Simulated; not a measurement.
**VH2 (Fm-3m): from the cell to its phonons**

It takes space group Fm-3m (No. 225, cubic). The conventional cell has a = 4.164 Å, b = 4.164 Å, c = 4.164 Å, α = 90.00°, β = 90.00°, γ = 90.00°. V has 8 H at 1.80 Å nearest. Nearest to H lie 4 V at 1.80 Å. Farther neighbours are not listed.

| Quantity | Value |
| --- | --- |
| method | DFT PBEsol, scalar-relativistic, plane waves, PAW; PAW set soft_1 |
| program | unnamed code |
| settings of one run | cutoff 420 eV, 20×20×20 k-mesh, 4×4×4 q-mesh, Methfessel-Paxton occupations, smearing width 0.2 eV, PAW set soft 1 |
| cost | 2 runs, 7.1 min in all on 4 threads of Arm Neoverse V1, shared host (the runs of this entry) |
| notes | This run has no spin polarisation, although V can carry a moment. With no gap, or one that is small against the smearing, the frequencies hang on the k mesh and the smearing, most of all near Kohn anomalies. The phonon runs are without spin polarisation, although the cell has an odd electron count. The PAW files were made for PBE and serve the other functionals too. These are harmonic frequencies at zero temperature: anharmonic shifts, linewidths and thermal expansion are left out. |
| space group (within 0.01 Å) | Fm-3m |
| volume per atom | 6.02 Å³ |
| electronic character | no gap on this mesh |
| highest optical mode at the zone centre (no LO-TO term) | 1382 cm⁻¹ |
| lowest optical zone-centre mode | 1205 cm⁻¹ |
| lowest mode on the q mesh (acoustic modes at Γ apart) | 134 cm⁻¹ |
| highest frequency on the path or at a solved wavevector | 1460 cm⁻¹ |
| zero-point energy per atom | 180 meV |
| heat capacity at 300 K | 8.70 J/(mol atoms K) |
| vibrational entropy at 300 K | 8.77 J/(mol atoms K) |
| Debye temperature (second moment) | 2053 K |
| imaginary modes on the 4×4×4 q mesh | none |

The structure is a minimum as far as tested: no mode is imaginary at the 8 irreducible wavevectors of the 4×4×4 mesh, and the softest away from the acoustic zeros lies at 134 cm⁻¹. The optical modes at Γ span 1205 to 1382 cm⁻¹.

[Hosts, paths, dates, database ids (printed as entryN), source tags and the programs' standing remarks are cut or masked in the printed files.]
